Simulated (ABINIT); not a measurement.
# Cl (Cmce): a self-consistent loop beyond G0W0, cycle by cycle

How far does self-consistency move the gap of Cl (Cmce)?

Main program and level: ABINIT 10.8.3; PBE and many-body steps on it, plane waves.

## Step 1: The starting structure

It takes space group Cmce (No. 64, orthorhombic). Conventional cell: a = 6.290 Å, b = 4.500 Å, c = 8.210 Å, α = 90.00°, β = 90.00°, γ = 90.00°. Cl has 1 Cl at 2.02 Å nearest.

Structure file:

```cif
data_structure
_symmetry_space_group_name_H-M 'P 1'
_symmetry_Int_Tables_number 1
_cell_length_a 3.8670
_cell_length_b 3.8670
_cell_length_c 8.2100
_cell_angle_alpha 90.000
_cell_angle_beta 90.000
_cell_angle_gamma 71.161
_cell_volume 116.19
loop_
_atom_site_label
_atom_site_type_symbol
_atom_site_fract_x
_atom_site_fract_y
_atom_site_fract_z
_atom_site_occupancy
Cl1 Cl 0.87000 0.13000 0.10000 1
Cl2 Cl 0.63000 0.37000 0.60000 1
Cl3 Cl 0.13000 0.87000 0.90000 1
Cl4 Cl 0.37000 0.63000 0.40000 1
```

The cell and positions come from the Crystallography Open Database and are kept as given unless a step says otherwise.

## Step 2: Empty states on the mesh, 4×4×2 mesh, 111 bands

This step: ABINIT 10.8.3; DFT, PBE, plane waves, norm-conserving pseudopotentials.

The sums over transitions need many empty states on a uniform mesh; this step solves for them.

run.abi reads:

```
acell 3*1.0 Angstrom
rprim 
  3.145000000000 -2.250000000000 0.000000000000
  3.145000000000 2.250000000000 0.000000000000
  0.000000000000 0.000000000000 8.210000000000
ntypat 1
znucl 17
natom 4
typat 1 1 1 1
xred 
  0.870000000000 0.130000000000 0.100000000000
  0.630000000000 0.370000000000 0.600000000000
  0.130000000000 0.870000000000 0.900000000000
  0.370000000000 0.630000000000 0.400000000000
pp_dirpath "pseudos"
pseudos "Cl.upf"
ecut 25
ngkpt 4 4 2
nshiftk 1
shiftk 0 0 0
kptopt 1
chksymbreak 0
iscf -2
irdden 1
istwfk *1
nband 111
nbdbuf 10
tolwfr 1e-09
nstep 60
prtvol 0
indata_prefix "in"
outdata_prefix "out"
tmpdata_prefix "tmp"
```

The run is started by

```
$ OMP_NUM_THREADS=1 mpirun -n 8 abinit run.abi > log
```

Numbers of over 12 decimals in the logs are rounded to 6 here.

Output:

```text
.Version 10.8.3 of ABINIT. v10.8.2 released Aug 2026.

 Symmetries : space group Cm c a (# 64); Bravais oC (1-face-center ortho.)
[... echo of the input left out ...]
== DATASET  1 ==================================================================
-   mpi_nproc: 8, omp_nthreads: 1 (-1 if OMP is not activated)

--- !DatasetInfo
iteration_state: {dtset: 1, }
dimensions: {natom: 4, nkpt: 14, mband: 111, nsppol: 1, nspinor: 1, nspden: 1, mpw: 4726, }
cutoff_energies: {ecut:  25.0, pawecutdg:  -1.0, }
[...]
1.48100    1.53866    1.54060    1.54433    1.55707    1.56311    1.56991    1.57106
   1.58904    1.58996    1.59901    1.59923    1.60042    1.60063    1.63677    1.63964
   1.64306    1.65242    1.67894    1.68372    1.70064    1.70793    1.71910
 prteigrs : prtvol=0 or 1, do not print more k-points.

== END DATASET(S) ==============================================================
================================================================================

 -outvars: echo values of variables after computation  --------
            nband         111
             nkpt          14
          spgroup          64
 [... the other variables as echoed above ...]

 Calculation completed.
```

Elapsed: 24 s, on 8 MPI ranks of Arm Neoverse V2, shared host; peak memory 0.65 GiB; 3.2 min of CPU time.

Numbers from this step:

```
gap                                                           : 2.469 eV
k of the valence top                                          : 0.5, 0.5, 0
k of the conduction bottom                                    : 0, 0, 0
least direct gap                                              : 2.525 eV
k points computed                                             : 14
lowest point of the top converged band, above the valence top : 43.76 eV
```

On this mesh the gap is 2.469 eV.

The density comes from a self-consistent run that is not shown.

## Step 3: Screening, 4×4×2 mesh, 101 bands, screening to 108.8 eV

The RPA dielectric matrix is built and inverted for each q.

This step: RPA screening on PBE, plane waves, norm-conserving pseudopotentials.

run.abi, as its differences from that of step 2:

```diff
@@ -22,10 +22,11 @@
 chksymbreak 0
-iscf -2
-irdden 1
 istwfk *1
-nband 111
-nbdbuf 10
-tolwfr 1e-09
-nstep 60
-prtvol 0
+occopt 1
+irdwfk 1
+optdriver 3
+nband 101
+ecuteps 4
+inclvkb 2
+awtr 1
+symchi 1
 indata_prefix "in"
```

Output:

```text
.Version 10.8.3 of ABINIT. v10.8.2 released Aug 2026.

 Symmetries : space group Cm c a (# 64); Bravais oC (1-face-center ortho.)
[... echo of the input left out ...]
== DATASET  1 ==================================================================
-   mpi_nproc: 8, omp_nthreads: 1 (-1 if OMP is not activated)

--- !DatasetInfo
iteration_state: {dtset: 1, }
dimensions: {natom: 4, nkpt: 14, mband: 101, nsppol: 1, nspinor: 1, nspden: 1, mpw: 4726, }
cutoff_energies: {ecut:  25.0, pawecutdg:  -1.0, }
electrons: {nelect:   2.80000000E+01, charge:   0.00000000E+00, occopt:   1.00000000E+00, tsmear:   1.00000000E-02, }

 SCREENING: Calculation of the susceptibility and dielectric matrices

 Based on a program developped by R.W. Godby, V. Olevano, G. Onida, and L. Reining.
 Incorporated in ABINIT by V. Olevano, G.-M. Rignanese, and M. Torrent.
.Using double precision arithmetic ; gwpc =  8

[... cell and pseudopotentials left out ...]
--------------------------------------------------------------------------------

 ==== K-mesh for the wavefunctions ====
 Number of points in the irreducible wedge :    14
[... list of points left out ...]
 Together with  8 symmetry operations and time-reversal symmetry
 yields    32 points in the full Brillouin Zone.

 ==== Q-mesh for the screening function ====
 Number of points in the irreducible wedge :    14
[... list of points left out ...]
 Together with  8 symmetry operations and time-reversal symmetry
 yields    32 points in the full Brillouin Zone.

 setmesh: FFT mesh size selected  =    24x   24x   50
          total number of points  =        28800

 vcoul_init : cutoff-mode = AUXILIARY_FUNCTION
 q-points for optical limit:   1
     1)      0.000010    0.000020    0.000030

- screening: taking advantage of time-reversal symmetry
- Maximum band index for partially occupied states nbvw = 14
- Remaining bands to be divided among processors   nbcw = 87
- Number of bands treated by each node ~10

 Number of electrons calculated from density =   28.0000; Expected =   28.0000
 average of density, n =  0.035710
 r_s =    1.8838
 omega_plasma =   18.2284 [eV]

 calculating chi0 at frequencies [eV] :
  1    0.000000E+00    0.000000E+00
  2    0.000000E+00    1.822838E+01

--------------------------------------------------------------------------------
  q-point number  1        q = ( 0.000000, 0.000000, 0.000000) [r.l.u.]
--------------------------------------------------------------------------------
[... chi0 elements left out ...]
 For q-point:  0.000010 0.000020 0.000030
  dielectric constant =   2.8165
  dielectric constant without local fields =   3.4583

  Average fulfillment of the sum rule on Im[epsilon] for q-point    1 :     66.23  [%]
[... wings left out ...]
  q-point number  2        q = ( 0.250000, 0.000000, 0.000000) [r.l.u.]
--------------------------------------------------------------------------------
[... chi0 elements left out ...]
  Average fulfillment of the sum rule on Im[epsilon] for q-point    2 :     71.29  [%]

 [... 12 further q-points ...]
```

Wall time 33 s (8 MPI ranks); peak memory 2.1 GiB.

This step gave:

```yaml
eps_infinity_with_local_fields_on_this_mesh_along_the_program_s_q_direction: 2.817
the_same_without_local_fields: 3.458
plasma_frequency: 18.23 eV
plane_waves_in_the_screening_matrix: 299
```

Local fields lower ε∞ by 19 %. On a Γ-centred mesh this coarse the value itself is usually too large, while a short band sum pulls it down.

## Step 4: G0W0

The self-energy is evaluated for the states that the input lists, and the levels follow from it, in one-shot runs by the linearised quasiparticle equation.

This step: G0W0 on PBE, plane waves, norm-conserving pseudopotentials.

run.abi, as its differences from that of step 3:

```diff
@@ -25,8 +25,17 @@
 irdwfk 1
-optdriver 3
+optdriver 4
 nband 101
+gwcalctyp 0
+ecutsigx 25
+symsigma 1
+nkptgw 2
+kptgw 
+  0.5000000000 0.5000000000 0.0000000000
+  0.0000000000 0.0000000000 0.0000000000
+bdgw 
+  13 16
+  13 16
 ecuteps 4
-inclvkb 2
-awtr 1
-symchi 1
+irdscr 1
+ppmodel 1
 indata_prefix "in"
```

Output:

```text
.Version 10.8.3 of ABINIT. v10.8.2 released Aug 2026.

 Symmetries : space group Cm c a (# 64); Bravais oC (1-face-center ortho.)
[... echo of the input left out ...]
== DATASET  1 ==================================================================
-   mpi_nproc: 8, omp_nthreads: 1 (-1 if OMP is not activated)

--- !DatasetInfo
iteration_state: {dtset: 1, }
dimensions: {natom: 4, nkpt: 14, mband: 101, nsppol: 1, nspinor: 1, nspden: 1, mpw: 4726, }
cutoff_energies: {ecut:  25.0, pawecutdg:  -1.0, }
electrons: {nelect:   2.80000000E+01, charge:   0.00000000E+00, occopt:   1.00000000E+00, tsmear:   1.00000000E-02, }

 SIGMA: Calculation of the GW corrections

 Based on a program developped by R.W. Godby, V. Olevano, G. Onida, and L. Reining.
 Incorporated in ABINIT by V. Olevano, G.-M. Rignanese, and M. Torrent.
.Using double precision arithmetic ; gwpc =  8

[... cell and pseudopotentials left out ...]
--------------------------------------------------------------------------------

 ==== K-mesh for the wavefunctions ====
 Number of points in the irreducible wedge :    14
[... list of points left out ...]
 Together with  8 symmetry operations and time-reversal symmetry
 yields    32 points in the full Brillouin Zone.

 ==== Q-mesh for screening function ====
 Number of points in the irreducible wedge :    14
[... list of points left out ...]
 Together with  8 symmetry operations and time-reversal symmetry
 yields    32 points in the full Brillouin Zone.

 vcoul_init : cutoff-mode = AUXILIARY_FUNCTION
 q-points for optical limit:   1
     1)      0.000010    0.000020    0.000030
 setmesh: FFT mesh size selected  =    36x   36x   72
          total number of points  =        93312

 Number of electrons calculated from density =   28.0000; Expected =   28.0000
 average of density, n =  0.035710
 r_s =    1.8838
 omega_plasma =   18.2284 [eV]

 === KS Band Gaps ===
  >>>> For spin  1
   Minimum direct gap =   2.5251 [eV], located at k-point      :   0.0000  0.0000  0.0000
   Fundamental gap    =   2.4691 [eV], Top of valence bands at :   0.5000  0.5000  0.0000
                                       Bottom of conduction at :   0.0000  0.0000  0.0000
 SIGMA fundamental parameters:
 PLASMON POLE MODEL  1
 number of plane-waves for SigmaX                 4675
 number of plane-waves for SigmaC and W            299
 number of plane-waves for wavefunctions          4675
 number of bands                                   101
 number of independent spin polarizations            1
 number of spinorial components                      1
 number of k-points in IBZ                          14
 number of q-points in IBZ                          14
 number of symmetry operations                       8
 number of k-points in BZ                           32
 number of q-points in BZ                           32
 number of frequencies for dSigma/dE                 9
 frequency step for dSigma/dE [eV]                0.25
 number of omega for Sigma on real axis              0
 max omega for Sigma on real axis  [eV]           0.00
 zcut for avoiding poles [eV]                     0.10

 EPSILON^-1 parameters (SCR file):
 dimension of the eps^-1 matrix on file            299
 dimension of the eps^-1 matrix used               299
 number of plane-waves for wavefunctions          4675
 number of bands                                   101
 number of q-points in IBZ                          14
 number of frequencies                               2
 number of real frequencies                          1
 number of imag frequencies                          1

 matrix elements of self-energy operator (all in [eV])

 Perturbative Calculation

--- !SelfEnergy_ee
iteration_state: {dtset: 1, }
kpoint     : [   0.500,    0.500,    0.000, ]
spin       : 1
KS_gap     :    2.546
QP_gap     :    5.775
Delta_QP_KS:    3.229
data: !SigmaeeData |
     Band     E0 <VxcDFT>   SigX SigC(E0)      Z dSigC/dE  Sig(E)    E-E0       E
       13  -1.186 -14.321 -18.741   2.716   0.790  -0.265 -15.668  -1.347  -2.533
       14  -0.824 -14.674 -19.122   2.694   0.793  -0.260 -16.066  -1.392  -2.216
       15   1.722 -14.106  -8.998  -2.797   0.795  -0.258 -12.269   1.837   3.560
       16   1.912 -14.243  -9.064  -2.811   0.793  -0.261 -12.365   1.878   3.790

--- !SelfEnergy_ee
iteration_state: {dtset: 1, }
kpoint     : [   0.000,    0.000,    0.000, ]
spin       : 1
KS_gap     :    2.525
QP_gap     :    5.688
Delta_QP_KS:    3.163
data: !SigmaeeData |
     Band     E0 <VxcDFT>   SigX SigC(E0)      Z dSigC/dE  Sig(E)    E-E0       E
       13  -0.970 -14.511 -19.022   2.721   0.793  -0.262 -15.930  -1.419  -2.389
       14  -0.880 -14.708 -19.184   2.726   0.792  -0.262 -16.095  -1.387  -2.267
       15   1.645 -13.980  -8.981  -2.771   0.797  -0.255 -12.204   1.776   3.421
       16   2.208 -14.626  -9.222  -2.936   0.789  -0.267 -12.679   1.948   4.155

== END DATASET(S) ==============================================================
================================================================================

 -outvars: echo values of variables after computation  --------
           etotal      0.0000000000E+00
            nband         101
             nkpt          14
          spgroup          64
 [... the other variables as echoed above ...]

 Calculation completed.
```

Elapsed: 7.1 s, on 8 MPI ranks; peak memory 1.9 GiB.

Numbers from this step:

```yaml
g0w0_gap_on_the_points_computed: 5.637 eV
starting_gap_on_the_mesh: 2.469 eV
k_of_the_valence_top: 0.5, 0.5, 0
k_of_the_conduction_bottom: 0, 0, 0
z_at_the_valence_top: 0.793
z_at_the_conduction_bottom: 0.797
least_direct_g0w0_gap_on_the_computed_points: 5.688 eV
```

The gap on the mesh goes from 2.47 eV to 5.64 eV, a correction of +3.17 eV.

## Step 5: QSGW, cycle 1

This step: QSGW on PBE, plane waves, norm-conserving pseudopotentials.

run.abi, as its differences from that of step 4:

```diff
@@ -27,12 +27,36 @@
 nband 101
-gwcalctyp 0
+gwcalctyp 28
 ecutsigx 25
-symsigma 1
-nkptgw 2
+symsigma 0
+nkptgw 14
 kptgw 
+  0.0000000000 0.0000000000 0.0000000000
+  0.2500000000 0.0000000000 0.0000000000
+  0.5000000000 0.0000000000 0.0000000000
+  0.2500000000 0.2500000000 0.0000000000
+  0.5000000000 0.2500000000 0.0000000000
+  -0.2500000000 0.2500000000 0.0000000000
   0.5000000000 0.5000000000 0.0000000000
-  0.0000000000 0.0000000000 0.0000000000
+  0.0000000000 0.0000000000 0.5000000000
+  0.2500000000 0.0000000000 0.5000000000
+  0.5000000000 0.0000000000 0.5000000000
+  0.2500000000 0.2500000000 0.5000000000
+  0.5000000000 0.2500000000 0.5000000000
+  -0.2500000000 0.2500000000 0.5000000000
+  0.5000000000 0.5000000000 0.5000000000
 bdgw 
-  13 16
-  13 16
+  5 20
+  5 20
+  5 20
+  5 20
+  5 20
+  5 20
+  5 20
+  5 20
+  5 20
+  5 20
+  5 20
+  5 20
+  5 20
+  5 20
 ecuteps 4
@@ -40,2 +64,3 @@
 ppmodel 1
+rhoqpmix 0.3
 indata_prefix "in"
```

Output:

```text
.Version 10.8.3 of ABINIT. v10.8.2 released Aug 2026.

 Symmetries : space group Cm c a (# 64); Bravais oC (1-face-center ortho.)
[... echo of the input left out ...]
== DATASET  1 ==================================================================
-   mpi_nproc: 8, omp_nthreads: 1 (-1 if OMP is not activated)

--- !DatasetInfo
iteration_state: {dtset: 1, }
dimensions: {natom: 4, nkpt: 14, mband: 101, nsppol: 1, nspinor: 1, nspden: 1, mpw: 4726, }
cutoff_energies: {ecut:  25.0, pawecutdg:  -1.0, }
electrons: {nelect:   2.80000000E+01, charge:   0.00000000E+00, occopt:   1.00000000E+00, tsmear:   1.00000000E-02, }

 SIGMA: Calculation of the GW corrections

 Based on a program developped by R.W. Godby, V. Olevano, G. Onida, and L. Reining.
 Incorporated in ABINIT by V. Olevano, G.-M. Rignanese, and M. Torrent.
.Using double precision arithmetic ; gwpc =  8

[... cell and pseudopotentials left out ...]
--------------------------------------------------------------------------------

 ==== K-mesh for the wavefunctions ====
 Number of points in the irreducible wedge :    14
[... list of points left out ...]
 Together with  8 symmetry operations and time-reversal symmetry
 yields    32 points in the full Brillouin Zone.

 ==== Q-mesh for screening function ====
 Number of points in the irreducible wedge :    14
[... list of points left out ...]
 Together with  8 symmetry operations and time-reversal symmetry
 yields    32 points in the full Brillouin Zone.

 vcoul_init : cutoff-mode = AUXILIARY_FUNCTION
 q-points for optical limit:   1
     1)      0.000010    0.000020    0.000030
 setmesh: FFT mesh size selected  =    36x   36x   72
          total number of points  =        93312

 Number of electrons calculated from density =   28.0000; Expected =   28.0000
[...]
spin       : 1
KS_gap     :    2.832
QP_gap     :    6.805
Delta_QP_KS:    3.972
data: !SigmaeeData |
     Band     E_DFT   <VxcDFT>   E(N-1)  <Hhartree>   SigX  SigC[E(N-1)]    Z     dSigC/dE  Sig[E(N)]  DeltaE  E(N)_pert E(N)_diago
[...]
--- !SelfEnergy_ee
iteration_state: {dtset: 1, }
kpoint     : [   0.500,    0.500,    0.500, ]
spin       : 1
KS_gap     :    3.032
QP_gap     :    7.146
Delta_QP_KS:    4.114
data: !SigmaeeData |
     Band     E_DFT   <VxcDFT>   E(N-1)  <Hhartree>   SigX  SigC[E(N-1)]    Z     dSigC/dE  Sig[E(N)]  DeltaE  E(N)_pert E(N)_diago
[...]
19     9.008    -8.922     9.008    17.930    -4.230    -3.279     1.000     0.000    -7.509     1.413    10.421    10.423
       20     9.008    -8.922     9.008    17.930    -4.230    -3.279     1.000     0.000    -7.509     1.413    10.421    10.424

 New Fermi energy :        2.592274E-02 Ha ,    7.053936E-01 eV

 === QP Band Gaps ===
  >>>> For spin  1
   Minimum direct gap =   6.5084 [eV], located at k-point      :   0.0000  0.0000  0.0000
   Fundamental gap    =   6.3167 [eV], Top of valence bands at :   0.5000  0.0000  0.5000
                                       Bottom of conduction at :   0.2500  0.0000  0.0000

 writing QP data on file : out_QPS

 Convergence of QP corrections
 >>>>> For spin  1 <<<<<
.  kptgw no:  1; Maximum DeltaE = (  -1.706   0.000) for band index: 12
.  kptgw no:  2; Maximum DeltaE = (  -1.652   0.000) for band index: 12
.  kptgw no:  3; Maximum DeltaE = (  -1.740   0.000) for band index: 11
[...]
.  kptgw no: 13; Maximum DeltaE = (  -1.799   0.000) for band index: 11
.  kptgw no: 14; Maximum DeltaE = (  -1.743   0.000) for band index: 12

== END DATASET(S) ==============================================================
================================================================================

 -outvars: echo values of variables after computation  --------
           etotal      0.0000000000E+00
            nband         101
             nkpt          14
          spgroup          64
 [... the other variables as echoed above ...]

 Calculation completed.
```

It took 2.4 min on 8 MPI ranks; peak memory 4.3 GiB.

Numbers from this step:

| Property | Result |
| --- | --- |
| quasiparticle gap on the mesh | 6.317 eV |
| gap of the density functional on the mesh | 2.469 eV |
| k of the valence top | 0.5, 0, 0.5 |
| k of the conduction bottom | 0.25, 0, 0 |
| Z at the valence top | 1 |
| Z at the conduction bottom | 1 |
| least direct quasiparticle gap on the computed points | 6.508 eV |

Against G0W0 in ABINIT (4×4×2 mesh, 101 bands, screening to 108.8 eV, Godby-Needs plasmon pole), the gap moves by +0.680 eV.

(Continued in part 2 of 3.)

[Paths, hosts, dates, memory and timing lines, banners, echoed tables and standing remarks are left out of the program output.]

[Logs are printed without paths, hosts, clocks, repeated set-up lines and the standing remarks that a program may print on its own settings, such as how far it seeks lower states.]

[Runs of the session that timed out or met a known fault of the program may be left out.]

[Hosts, paths, dates, database ids (printed as entryN), source tags and the programs' standing remarks are cut or masked in the printed files.]

[G0W0 gaps are taken among the corrected bands and points alone; a level outside them can change the order at an edge.]

[Where the unnamed code stands beside ABINIT at settings called matched, ABINIT's density can come from a denser mesh and the files from another edition; pairs whose starting gaps differed by over 0.03 eV were left out, so agreement reads better than it is.]
